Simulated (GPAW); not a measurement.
```
! title: A GW chain in GPAW: NaCoO2 (R-3m)
! method: DFT, LDA, plane waves, PAW (and 1 further level or step)
! program: GPAW 26.7.0
! settings of one run: cutoff 600 eV, GPAW PAW setups 1.2.1 data release, 4×4×4 k-mesh, nbands 54
! cost: 4 runs, 95 s in all on 4 MPI ranks of Arm Neoverse V1, shared host (the runs of this entry)
! notes: This run has no spin polarisation, although Co can carry a moment. The cell and positions are those that the Materials Project relaxed with its own functionals (PBE, PBE+U or r2SCAN), kept fixed. Bands and cutoff are finite, so the gap is not at the basis limit. The miss can reach some tenths of an eV and take either sign; the mesh is an error of its own. The 4×4×4 mesh is coarse for this cell, which bears on the long-range parts of exchange and screening. The runs have no spin polarisation. For a closed low-spin shell that is the natural state; where a d or f shell is open it is a constraint, and the gap is then not the crystal’s own.
! LDA gap: 0.81 eV, indirect
! G0W0 gap on the mesh: 2.39 eV
! GW settings: 4×4×4 mesh, 44 bands, screening to 65 eV, Godby-Needs plasmon pole
! known limits: not at the basis limit; no spin polarisation; d states lean on the start; coarse k mesh
CELL_PARAMETERS angstrom
1.44068 0.83178 5.14666
-1.44068 0.83178 5.14666
0.00000 -1.66356 5.14666
ATOMIC_POSITIONS crystal
Na 0.00000 0.00000 0.00000
Co 0.50000 0.50000 0.50000
O 0.23059 0.23059 0.23059
O 0.76941 0.76941 0.76941
```

[Paths, hosts, dates, memory and timing lines, banners, echoed tables and standing remarks are left out of the program output.]

[Logs are printed without paths, hosts, clocks, repeated set-up lines and the standing remarks that a program may print on its own settings, such as how far it seeks lower states.]

[Runs of the session that timed out or met a known fault of the program may be left out.]

[Hosts, paths, dates, database ids (printed as entryN), source tags and the programs' standing remarks are cut or masked in the printed files.]
